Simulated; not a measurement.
# G0W0 on several functionals: SnSe (Pnma)

Aim: G0W0 for SnSe (Pnma) on several starting functionals, at one mesh, band count and screening cutoff.

Main program and level: unnamed code; G0W0 on several functionals, plane waves, PAW.

This is a report of a sequence of runs, with most program output left out.

In doubt: masses and optical values from hybrid runs of this build are listed as unsure (step 4), which bears on the screening that GW takes from such a start.

## 1. The starting structure

Symmetry: Pnma, No. 62, orthorhombic system. Conventional cell: a = 11.502 Å, b = 4.154 Å, c = 4.444 Å, α = 90.00°, β = 90.00°, γ = 90.00°. Nearest to Sn lie 5 Se at 2.77 to 3.32 Å. Se has 5 Sn at 2.77 to 3.32 Å nearest. Farther neighbours and most contacts between anions are not listed.

Geometry: measured lattice cell, ions relaxed with PBE; the structure entry is the Materials Project's. The runs that relaxed it are not among those shown. The default PAW set here is soft_2. Its files were made with PBE.

## 2. G0W0 on LDA

Now the one-shot GW correction: screening in the RPA, then the self-energy of the levels asked for.

This step: G0W0 on LDA, plane waves, PAW.

input.yaml reads:

```yaml
crystal:
  lattice:
    - [11.5022, 0.0, 0.0]
    - [0.0, 4.154, 0.0]
    - [0.0, 0.0, 4.4445]
  atoms:
    - { symbol: Sn, position: [0.6180906623, 0.75, 0.397535038] }
    - { symbol: Sn, position: [0.8819093377, 0.25, 0.897535038] }
    - { symbol: Sn, position: [0.3819093377, 0.25, 0.602464962] }
    - { symbol: Sn, position: [0.1180906623, 0.75, 0.102464962] }
    - { symbol: Se, position: [0.1433532693, 0.25, 0.5232051378] }
    - { symbol: Se, position: [0.6433532693, 0.25, 0.9767948622] }
    - { symbol: Se, position: [0.3566467307, 0.75, 0.0232051378] }
    - { symbol: Se, position: [0.8566467307, 0.75, 0.4767948622] }
kpoints:
  mp_grid: { grid: [2, 4, 4] }
hamiltonian:
  xc: lda
scf:
  occupations: { method: fixed }
gw:
  n_empty_bands: 453
  ecut_chi: 96
  qp_bands: [v2, c2]
  qp_kpoints: band_edges
  screening: { model: contour_deformation }
```

Command:

```console
$ dft run input.yaml --threads 3 --pin off --max-ram 92160MiB --backend cuda --events-out ev --progress --plain --runs-dir out --devices 1 --max-vram 13GiB
```

It took 87 s on 1 × NVIDIA H100 80GB HBM3 (shared by 6 runs) with 3 threads of AMD EPYC 7R13 (Zen 3), shared host; peak memory 2.4 GiB.

This step gave:

- bands summed: 513
- RPA ε∞ on this mesh (eigenvalues): 15.89, 17.22, 26.77
- plane waves in the screening matrix: 459
- q-points in the mesh: 32
- G0W0 gap on the mesh: 1.079 eV
- k of the valence top: -0.5, 0, -0.5
- k of the conduction bottom: 0, 0, 0
- starting gap on the mesh: 0.8406 eV
- Z at the valence top: 0.7559
- Z at the conduction bottom: 0.7713
- least direct G0W0 gap on the computed points: 1.483 eV

The gap on the mesh goes from 0.84 eV to 1.08 eV, a correction of +0.24 eV. Between the two edge states, bare exchange in place of the xc potential would open the gap by 3.90 eV, and correlation takes back 3.66 eV.

## 3. G0W0 on PBE

One-shot GW remembers its start. Another functional's orbitals and levels show by how much.

This step: G0W0 on PBE, plane waves, PAW.

input.yaml, as its differences from that of step 2:

```diff
@@ -17,3 +17,3 @@
 hamiltonian:
-  xc: lda
+  xc: pbe
 scf:
```

It took 41 s on 1 × NVIDIA H100 80GB HBM3 (shared by 6 runs) with 3 threads; peak memory 2.5 GiB.

This step gave:

| Item | Value |
| --- | --- |
| bands summed | 513 |
| RPA ε∞ on this mesh (eigenvalues) | 15.44, 16.83, 25.18 |
| plane waves in the screening matrix | 459 |
| q-points in the mesh | 32 |
| G0W0 gap on the mesh | 1.072 eV |
| k of the valence top | -0.5, 0, -0.5 |
| k of the conduction bottom | 0, 0, 0 |
| starting gap on the mesh | 0.8500 eV |
| Z at the valence top | 0.7579 |
| Z at the conduction bottom | 0.7727 |
| least direct G0W0 gap on the computed points | 1.482 eV |

Against the run with 2×4×4 mesh, 453 empty bands, screening to 96 eV on LDA, the gap moves by −0.007 eV.

## 4. G0W0 on HSE06

This step: G0W0 on HSE06, plane waves, PAW.

input.yaml, as its differences from that of step 3:

```diff
@@ -17,3 +17,3 @@
 hamiltonian:
-  xc: pbe
+  xc: hse06
 scf:
```

Wall time 2 min (1 × NVIDIA H100 80GB HBM3 (shared by 6 runs) with 3 threads); peak memory 3.1 GiB.

Numbers from this step:

```yaml
bands_summed: 513
rpa_eps_infinity_on_this_mesh_eigenvalues: 12.19, 13.34, 16.70
plane_waves_in_the_screening_matrix: 459
g0w0_gap_on_the_mesh: 1.227 eV
k_of_the_valence_top: -0.5, 0, -0.5
k_of_the_conduction_bottom: 0, 0, 0
starting_gap_on_the_mesh: 1.194 eV
least_direct_g0w0_gap_on_the_computed_points: 1.671 eV
```

Against the run with 2×4×4 mesh, 453 empty bands, screening to 96 eV on PBE, the gap moves by +0.15 eV, while the start moved by +0.34 eV.

## 5. The starts together

All on the 2×4×4 mesh with 453 empty bands and screening to 96 eV. Times are wall times on 1 × NVIDIA H100 80GB HBM3 (shared by 6 runs) with 3 threads of AMD EPYC 7R13 (Zen 3), shared host, good to a factor of about two.

```csv
start,starting gap (eV),shift (eV),G0W0 gap (eV),RPA ε∞ (harmonic mean),"Z (valence, conduction)",time
LDA,0.84,+0.24,1.08,18.95,"0.76, 0.77",87 s
PBE,0.85,+0.22,1.07,18.30,"0.76, 0.77",41 s
HSE06,1.19,+0.03,1.23,13.83,"0.78, 0.79",2 min
```

How the two edges are built up, in eV (the quasiparticle level is the starting level plus Σx plus Σc less Vxc):

```csv
run,edge,start,Σx,Σc,Vxc,Z,QP
LDA,valence top,8.50,-15.61,0.36,-15.30,0.76,8.55
LDA,conduction bottom,9.34,-8.67,-3.30,-12.26,0.77,9.63
PBE,valence top,8.89,-15.58,0.44,-14.90,0.76,8.65
PBE,conduction bottom,9.74,-8.56,-3.24,-11.78,0.77,9.73
HSE06,valence top,8.68,-15.57,0.44,-15.05,0.78,8.59
HSE06,conduction bottom,9.87,-8.23,-3.26,-11.44,0.79,9.81
```

For a hybrid start, Vxc holds its share of exact exchange.

## 6. Outcome

```json
{
 "G0W0@LDA": "1.08 eV (start 0.84 eV)",
 "G0W0@PBE": "1.07 eV (start 0.85 eV)",
 "G0W0@HSE06": "1.23 eV (start 1.19 eV)",
 "known limits": "not at the basis limit; no spin-orbit coupling; coarse k mesh"
}
```

**Reading.** The starting gaps span 0.35 eV and the G0W0 gaps 0.15 eV. Between LDA and HSE06, 0.15 eV of the 0.35 eV survives, 42 %. HSE06 screens less than LDA (ε∞ 13.83 against 18.95). Of the 0.15 eV by which its G0W0 gap is higher, the correlation part gives −0.04 eV, and exchange with the one-particle terms, which follow the orbitals, +0.19 eV. The smallest correction, +0.03 eV, is on HSE06, the start nearest to reproducing itself. Bands and cutoff are finite, so the gap is not at the basis limit. The miss can reach some tenths of an eV and take either sign; the mesh is an error of its own. The 2×4×4 mesh is coarse for this cell (its supercell is 17 Å along the shortest edge). The RPA ε∞ on it, from the LDA start, is 15.89, 17.22 and 26.77; such meshes misread the long-range screening, most where the gap is narrow. The many-body steps are scalar-relativistic: spin-orbit coupling is not in them.

[Paths, hosts, dates, memory and timing lines, banners, echoed tables and standing remarks are left out of the program output.]

[Logs are printed without paths, hosts, clocks, repeated set-up lines and the standing remarks that a program may print on its own settings, such as how far it seeks lower states.]

[Runs of the session that timed out or met a known fault of the program may be left out.]

[Cells called generated may have been cut or substituted from an entry of the Crystallography Open Database or the Materials Project.]

[Hosts, paths, dates, database ids (printed as entryN), source tags and the programs' standing remarks are cut or masked in the printed files.]
